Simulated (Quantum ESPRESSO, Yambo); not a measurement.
Two runs on Diamond (Fd-3m, 2 atoms a cell).

Symmetry: Fd-3m, No. 227, cubic system. The conventional cell has a = 3.567 Å, b = 3.567 Å, c = 3.567 Å, α = 90.00°, β = 90.00°, γ = 90.00°. Nearest to C lie 4 C at 1.54 Å.

```xyz
2
Lattice="0.0000 1.7834 1.7834 1.7834 0.0000 1.7834 1.7834 1.7834 0.0000" Properties=species:S:1:pos:R:3 pbc="T T T"
C     0.0000    0.0000    0.0000
C     0.8917    0.8917    0.8917
```

The cell and positions come from the Crystallography Open Database and are kept as given unless a step says otherwise.

The first (Yambo, G0W0 on PBE, norm-conserving files, 10×10×10 mesh, 58 bands, screening to 231.3 eV, Godby-Needs plasmon pole) moved the gap on the mesh from 4.23 eV to 5.47 eV.

Question: What gap does the second give (Yambo, one-shot Hartree-Fock on PBE, norm-conserving files, 10×10×10 mesh, 58 bands, static)?

11.85 eV, that is +6.37 eV from the first. Without screening, exchange opens the gap far too much.

Measured cost of this study's runs, whether or not they are used above (C, 2 atoms, k-mesh 10×10×10, cutoff 74 Ry), all on 8 MPI ranks of Intel Xeon 6975P-C (Granite Rapids), shared host:

| program | run | level | bands | wall time |
| --- | --- | --- | --- | --- |
| Quantum ESPRESSO's pw.x | SCF | PBE | – | 2.4 s |
| Quantum ESPRESSO's pw.x | states at fixed density | PBE | 137 | 9.3 s |

Each time is that of one step. Some steps read the files of earlier runs, which need not all be listed here.

[Paths, hosts, dates, memory and timing lines, banners, echoed tables and standing remarks are left out of the program output.]

[Logs are printed without paths, hosts, clocks, repeated set-up lines and the standing remarks that a program may print on its own settings, such as how far it seeks lower states.]

[Runs of the session that timed out or met a known fault of the program may be left out.]

[Hosts, paths, dates, database ids (printed as entryN), source tags and the programs' standing remarks are cut or masked in the printed files.]

[This study's Quantum ESPRESSO runs used version 7.5.]
